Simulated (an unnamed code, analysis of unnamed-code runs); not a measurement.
# Charge state +1 of V_Cl in AlClO (Pmmn), part 2 of 2

Wanted: the geometry of V_Cl at charge +1 in AlClO (Pmmn), and the states that it brings. We take a cell of 36 host atoms with 1 Cl taken out.

unnamed code; plane-wave PAW DFT, PBEsol; relaxation and single points of a defect supercell at fixed charge in a uniform background.

So far: Set-up; Geometry, PBEsol.

**3. Single point on the relaxed structure**

Level of this step: plane-wave PAW DFT, PBEsol; single point of a charged defect supercell on the structure relaxed with PBEsol (unnamed code).

The relaxed structure is kept and the sampling changed to a 2×2×2 shifted mesh. This run also reports how far each state near the gap is spread.

The sampling is now a 2×2×2 shifted mesh.

File qp1.point/input.yaml:

```yaml
crystal:
  checkpoint: "../qp1.relax_smeared.run"
  host: checkpoint
total_charge: 1
basis:
  ecutwfc: 420
  xc_grid: 2
hamiltonian:
  xc: pbesol
kpoints:
  mp_grid: { grid: [2, 2, 2], shift: [0.5, 0.5, 0.5] }
scf:
  occupations: { method: fermi_dirac, width: 0.01 }
  max_iter: 80
output:
  forces: true
  eigenvalues: true
  charged_corrections:
    epsilon: [3.43, 2.94, 3.12]
    static_epsilon: [9.45, 5.08, 4.65]
    defect_position: [0.5, 0.5, 0.698362]
  eigenstates: { localisation: true }
  populations: true
  band_densities: [{ bands: [v1, v1] }, { bands: [c1, c1] }]
  write_density: true
  write_potential: true
  volumetric_format: npy
  elf: true
checkpoint:
  read: "../qp1.relax_smeared.run"
  write: "../qp1.point.run"
  compress: false
  write_wavefunctions: false
  write_every: 100000
```

Run with:

```
dft run input.yaml --threads 4 --pin off --max-ram 7536MiB --backend cpu --events-out ev --progress --plain --runs-dir out
```

Numbers of over 12 decimals in the logs are rounded to 6 here.

Log:

```text
[...]
crystal.checkpoint: the structure is that of <dir>, a `relax` run, at its step 7: its result, under pbesol at a charge of 1 e; 35 atoms read, 0 with a starting moment; crystal.structure_sha256 for this input is
[...]
Crystal: 35 atoms, lattice volume = 567.794 Å³
Basis set: ecut = 420 eV, 11065 PW (Γ), exchange–correlation on 128×108×120 points (8 copies of the dense FFT grid, shifted against one another)
Bands: 127, of which v1, the nominal top of the filled ones, is band 92 counted from 1 (91 counted from 0)
Symmetry: 1 space group operations
[...]
k-points: 4 of 8 (time reversal used)
[...]
SCF iter   8: F=-24752.035828 eV  HF=-24752.035828 eV  |F-HF|=1.05e-8  |Δ(HF+E_count)|=   6.13e-8  Δρ=1.03e-6  dr2=1.02e-8  ethr=5.43e-11  ⟨swp⟩=10.0  Hψ=3459  notcnv=0
SCF 1 converged in 8 iterations: F = -24752.035828 eV  dr2 = 1.02e-8
[...]
WARN: The input density's exchange-correlation potential varies sharply where the density is thin. Do not read a vacuum level from v_tot or v_xc, or from such a field of the output density. [...]
SCF converged after 8 iterations
Free energy (F): -24752.035828 eV
[...]
Internal energy: -24752.035828 eV  (E = F + TS)
E sigma→0 (E₀):  -24752.035828 eV
Fermi energy:    5.213761 eV
[...]
--- Forces (eV/Å), atoms counted from 1 ---
  atom   1  Al    -0.00056458     0.00008557    -0.00976494
  atom   2  Al    -0.00119384    -0.00626756    -0.01714483
  [... 3 atoms left out ...]
  atom   6  Cl    -0.00379751    -0.00603187    -0.01682071
  [... 3 atoms left out ...]
  atom  10  O      0.00612015    -0.00000543     0.02676488
  [... 2 atoms left out ...]
  atom  13  Al     0.03081893    -0.00494592    -0.02104750
  [... 3 atoms left out ...]
  atom  17  Cl    -0.00983568     0.04174639    -0.00620245
  [... 2 atoms left out ...]
  atom  20  O      0.00090438    -0.00051907    -0.00480697
  atom  21  O     -0.00111994     0.00064335    -0.00444377
  [... 1 atom left out ...]
  atom  23  O      0.00016110    -0.00006413     0.02045891
  atom  24  Al    -0.03042932     0.00511687    -0.02128851
  [... 4 atoms left out ...]
  atom  29  Cl     0.00392914     0.00619528    -0.01724664
  [... 2 atoms left out ...]
  atom  32  O     -0.00603648    -0.00003815     0.02725631
  [... 3 atoms left out ...]
  max |Σ_I F_I| component: 6.09e-5 eV/Å
[...]
F Makov-Payne    = n/a  (the rows are of the electrons' constant alone; dft place-levels tells what screens the charge)
[...]
--- Band table (eV) ---
[...]
[... further k-points left out ...]
--- Löwdin populations: 35 sites ---
  site symbol       q [e]
     0     Al      1.8427
     1     Al      1.8753
  [... 3 atoms left out ...]
     5     Cl      7.1368
  [... 3 atoms left out ...]
     9      O      6.8021
  [... 2 atoms left out ...]
    12     Al      1.7452
  [... 3 atoms left out ...]
    16     Cl      7.1613
  [... 2 atoms left out ...]
    19      O      6.8018
    20      O      6.8018
  [... 1 atom left out ...]
    22      O      6.7840
    23     Al      1.7452
  [... 4 atoms left out ...]
    28     Cl      7.1368
  [... 2 atoms left out ...]
    31      O      6.8021
  [... 3 atoms left out ...]
  spilling = 0.008449 (of n_electrons = 184.000000)
--- Band densities, each state counted as filled ---
  window                                       electrons  max residual (eV)  cut levels
  bands: [v1, v1]                               2.000000             1.4e-9           0
  bands: [c1, c1]                               2.000000             1.5e-4           0
```

Run time: 12 s. Hardware: 4 threads of Intel Xeon Platinum 8488C (Sapphire Rapids), shared host; peak memory 1.6 GiB; 45 s of CPU time.

Under PBEsol at a 2×2×2 shifted mesh the largest force component on this structure is 0.04 eV/Å.

From eigenstates.tsv, first k-point; energies on the run's zero. The participation number counts the atoms that a state is spread over, of 35; bands count from 0.

| spin | band | energy (eV) | occupation | participation | largest share on | share |
| --- | --- | --- | --- | --- | --- | --- |
| both | 86 | 2.243 | 2.00 | 14.5 | Cl28 | 0.11 |
| both | 87 | 2.284 | 2.00 | 13.8 | Cl18 | 0.12 |
| both | 88 | 2.302 | 2.00 | 6.3 | Cl28 | 0.26 |
| both | 89 | 2.338 | 2.00 | 12.9 | Cl7 | 0.13 |
| both | 90 | 2.475 | 2.00 | 5.9 | Cl5 | 0.32 |
| both | 91 | 2.664 | 2.00 | 6.6 | Cl19 | 0.18 |
| both | 92 | 7.764 | 0.00 | 8.9 | Al24 | 0.20 |
| both | 93 | 9.293 | 0.00 | 21.0 | Al1 | 0.11 |
| both | 94 | 9.567 | 0.00 | 13.6 | Al24 | 0.18 |
| both | 95 | 9.634 | 0.00 | 24.0 | Al1 | 0.09 |
| both | 96 | 9.868 | 0.00 | 19.8 | Al1 | 0.12 |

Under PBEsol at the first k-point of a 2×2×2 shifted mesh, the highest filled state is spread over 7 of 35 atoms, and the lowest empty one, 5.10 eV above it, is spread over 9 of 35 atoms.

Valence electrons by atom (Löwdin), nearest atoms first, with the excess over far atoms of the same element, which can also hold differences between inequivalent host sites (the log counts sites from 0):

| atom | distance from the centre (Å) | electrons | excess |
| --- | --- | --- | --- |
| Al13 | 2.49 | 1.745 | -0.126 |
| Al24 | 2.51 | 1.745 | -0.126 |
| O23 | 2.65 | 6.784 | -0.017 |
| Cl6 | 3.01 | 7.137 | -0.011 |
| Cl29 | 3.04 | 7.137 | -0.011 |
| O10 | 3.18 | 6.802 | 0.001 |
| O21 | 3.20 | 6.802 | 0.001 |
| O20 | 3.20 | 6.802 | 0.001 |

Smooth density of the highest filled band in the ac plane at fractional y = 0.500, through the centre, with atoms of Al and Cl and O within 0.45 Å of it.

Ten steps, logarithmic in the rise over the least value, from '_' (-0.14 × 1e-3 Å⁻³) to '@' (4.83 × 1e-3 Å⁻³), each cell a mean:
```
----====++++==----------==++==--------====++++====--
--------------------------==------------------------
----------------------------------------------------
----::----------::----------------::----------------
::::------------::::::::::::::::::::--------------::
::----::..::------::::::::::::::::::--------::----::
--------::::------::::::::::::::::::----::__::------
------==++====----::::::::::::::::::--------==------
--------====----::::::::::::::::::::------==--------
----------------::::::::::::::::::::::--------------
----------------------::::::::::--------::::--------
--------::::------------::::--------------::::------
====--------------------------------------::------==
++====--------========----------========--------==++
++++==------====++++++==------==++++++==------====++
++++==------==++++++++==------==++++++==------==++++
++++==------==++++++++==------==++++++==--------==++
====----------========--------==========----------==
------======------==--------------==------====------
::--==**##**--------------==------------==####++----
----++%%@@##++----::::--++**==--::::----++%%@@##==--
--==++**####++------::--++##==--::----==**####**==--
```
Columns run along a (9.4 Å), rows up along c (8.3 Å). Atoms in or near the plane, at fractional coordinates: Al at (0.00, 0.90), Cl at (0.18, 0.70), O at (0.16, 0.05), Al at (0.32, 0.92), O at (0.50, 0.02), Al at (0.68, 0.92), Cl at (0.82, 0.70), O at (0.84, 0.05).

Smooth density of the lowest empty band in the ac plane at fractional y = 0.500, through the centre, with atoms of Al and Cl and O within 0.45 Å of it.

Ten steps, logarithmic in the rise over the least value, from '0' (0.00 Å⁻³) to '9' (0.30 Å⁻³), each cell a mean:
```
10000002321389721231000001
10000002235433354321000000
11100002468766677631000011
43202314788877888862132023
54225633688877788752464134
44335652567766777642564344
44454452355555555423535544
33443341234444444312424443
22321110122333332211102332
11110000011222221100000111
00000000001111111000000000
00000000000000000000000000
00000000000000000000000000
00000000000000000000000000
00000000000000000000000000
00000000000011100000000000
00000000000122110000000000
00000000001233221000000000
00000000012344321100000000
00000100112345322100010000
00012200111146211110121000
00002201210489721121021000
```
Columns run along a (9.4 Å), rows up along c (8.3 Å). Atoms in or near the plane, at fractional coordinates: Al at (0.00, 0.90), Cl at (0.18, 0.70), O at (0.16, 0.05), Al at (0.32, 0.92), O at (0.50, 0.02), Al at (0.68, 0.92), Cl at (0.82, 0.70), O at (0.84, 0.05).

Electrostatic potential energy in the ac plane at fractional y = 0.500, through the centre, with atoms of Al and Cl and O within 0.45 Å of it. With pseudopotentials it is smooth inside the atoms' cores, unlike the true potential.

Ten even steps from '_' (-42 eV) to '@' (11 eV), each cell a mean:
```
++++**##**##**++**++++**--..==**++****++########**++
##****%%%%##++**##**++##%%%%%%**++####++**%%%%##++##
##++**%%%%%%**++**++++##%%@@%%##++****++##%%%%##++**
++++##%%%%####**++++##%%@@@@%%##**++++**##%%%%##**++
######**----**######%%%%@@@@@@%%%%######++--==######
%%%%##::____::##%%@@@@@@@@@@@@@@@@@@%%**..____==%%%%
@@@@**..____..##@@@@@@@@@@@@@@@@@@@@%%++______--%%@@
@@@@##--____--%%@@@@@@@@@@@@@@@@@@@@@@**::__..++%%@@
@@@@@@##++++##@@@@@@@@@@@@@@@@@@@@@@@@%%##++**%%@@@@
@@@@@@@@@@@@@@@@@@@@@@@@@@@@@@@@@@@@@@@@@@@@@@@@@@@@
@@@@@@@@@@@@@@@@@@@@@@@@@@@@@@@@@@@@@@@@@@@@@@@@@@@@
@@@@@@@@@@@@@@@@@@@@@@@@@@@@@@@@@@@@@@@@@@@@@@@@@@@@
@@@@@@@@@@@@@@@@@@@@@@@@@@@@@@@@@@@@@@@@@@@@@@@@@@@@
@@@@@@@@@@@@@@@@@@@@@@@@@@@@@@@@@@@@@@@@@@@@@@@@@@@@
@@@@@@@@@@@@@@@@@@@@@@@@@@@@@@@@@@@@@@@@@@@@@@@@@@@@
@@@@@@@@@@@@@@@@@@@@@@@@@@@@@@@@@@@@@@@@@@@@@@@@@@@@
@@@@@@@@@@@@@@@@@@@@@@@@@@@@@@@@@@@@@@@@@@@@@@@@@@@@
@@@@@@@@@@@@@@@@@@@@@@@@@@@@@@@@@@@@@@@@@@@@@@@@@@@@
@@@@@@%%##%%@@@@@@@@@@@@@@@@@@@@@@@@@@@@@@%%%%@@@@@@
@@@@%%--..--%%@@@@@@@@@@##**%%@@@@@@@@@@**::::++@@@@
%%%%**..__..**%%%%%%%%**..__--%%%%%%%%%%==____::%%%%
**####::__::****++**##++____..****++++**++....==##**
```
Columns run along a (9.4 Å; values clipped at the 3rd and 97th percentile), rows up along c (8.3 Å). Atoms in or near the plane, at fractional coordinates: Al at (0.00, 0.90), Cl at (0.18, 0.70), O at (0.16, 0.05), Al at (0.32, 0.92), O at (0.50, 0.02), Al at (0.68, 0.92), Cl at (0.82, 0.70), O at (0.84, 0.05).

From the caveats of place-levels on the PBEsol run of this state at a 2×2×2 shifted mesh, each cut to its opening words:

- charge +1: the far atoms show a dipole or second moment of the defect's charge, for which the correction takes or leaves out 0.13 eV: further moments aren't read, and the [...]
- charge +1: its displacements don't fall off away from the defect: farther atoms stand 0.07 Å off the host's places

**4. Outcome**

| Item | Value |
| --- | --- |
| charge | +1 |
| total moment | none, the run has no spin polarisation |
| energy gained in the first finished relaxation of this state as set up | 2.55 eV, from the randomly displaced start |
| largest displacement from the ideal sites | 0.23 Å |
| atoms nearest to the centre | Al 2.49, Al 2.51, O 2.65, Cl 3.01, Cl 3.04, O 3.18, O 3.20, O 3.20, O 3.21 Å |
| correction by place-levels, image charge and alignment (PBEsol) | 0.03 eV |
| highest filled state at the first k-point | spread over 7 of 35 atoms |
| lowest empty state at the first k-point | 5.10 eV above it, spread over 9 of 35 atoms |

In words: At charge +1 the cell relaxes by 2.55 eV from its start (a figure that depends in part on that start) in its first finished relaxation; after the last one (PBEsol) atoms stand up to 0.23 Å from the ideal sites; at the first k-point the highest filled state is spread over 7 of 35 atoms and the lowest empty one lies 5.10 eV above it. place-levels (PBEsol) holds charge +1 at 0 μB, and puts (+1/0) at 3.57 eV above the valence top, with a gap of 5.65 eV. The energy fell by 2.549 eV from the randomly displaced start; against the sites as typed, O23 ends farthest off, by 0.23 Å, once the mean shift is taken out. Against a neutral run at the same places, place-levels reads the difference in charge as narrow (1.16 Å where it is widest against the cell, wide from 1.50 Å); the carrier so read can be that of either run. What this leaves open: the images are only 7.9 Å apart; PBEsol makes the gap too small and tends to spread out bound carriers.

[Logs are printed without paths, hosts, clocks, repeated set-up lines and the standing remarks that a program may print on its own settings, such as how far it seeks lower states.]

[Hosts, paths, dates, database ids (printed as entryN), source tags and the programs' standing remarks are cut or masked in the printed files.]

[A defect's name tells the site on which it was built; relaxed atoms can leave that site.]

[For some hosts the program warned that the k-mesh of the response run may be too coarse for force constants and the static dielectric constant; such warnings are not shown here.]
